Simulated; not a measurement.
# Direct or indirect: ZrO2 (Fm-3m)

```cif
data_structure
_symmetry_space_group_name_H-M 'P 1'
_symmetry_Int_Tables_number 1
_cell_length_a 3.5850
_cell_length_b 3.5850
_cell_length_c 3.5850
_cell_angle_alpha 60.000
_cell_angle_beta 60.000
_cell_angle_gamma 60.000
_cell_volume 32.58
loop_
_atom_site_label
_atom_site_type_symbol
_atom_site_fract_x
_atom_site_fract_y
_atom_site_fract_z
_atom_site_occupancy
Zr1 Zr 0.00000 0.00000 0.00000 1
O1 O 0.75000 0.75000 0.75000 1
O2 O 0.25000 0.25000 0.25000 1
```

Method: PBE, independent particles, without spin-orbit coupling, line width 0.1 eV (Gaussian). The band structure gives a fundamental gap of 3.39 eV. The spectrum of vertical transitions near the edge:

```csv
E (eV),"Im ε, E ∥ xyz"
2.94,0.00
3.06,0.00
3.18,0.00
3.30,0.00
3.42,0.00
3.54,0.00
3.66,0.00
3.78,0.02
3.90,0.40
4.02,1.57
4.14,2.58
4.26,3.26
4.38,3.74
4.50,3.57
4.62,3.46
4.74,3.63
4.86,3.74
4.98,3.90
5.10,4.06
```

Is the gap direct or indirect, and about where do vertical transitions set in?

Indirect, by the band path, whose least direct gap is 3.84 eV. The curves fit this: they stay near zero above 3.39 eV and rise only from about 3.8 eV, though a forbidden direct transition would look alike. Lines are broadened by 0.1 eV, which spreads the edge, and phonons, which would give weak absorption from the fundamental gap up, are left out.

Measured cost of the runs behind these results (PBE, ZrO2, 3 atoms, k-mesh 8×8×8, cutoff 420 eV), all on 4 threads of AMD EPYC 9R14 (Zen 4), shared host:

| run | dense mesh | wall time |
| --- | --- | --- |
| SCF and bands | – | 0.49 s |
| SCF and optical response | 12×12×12 | 4.9 s |

[Logs are printed without paths, hosts, clocks, repeated set-up lines and the standing remarks that a program may print on its own settings, such as how far it seeks lower states.]
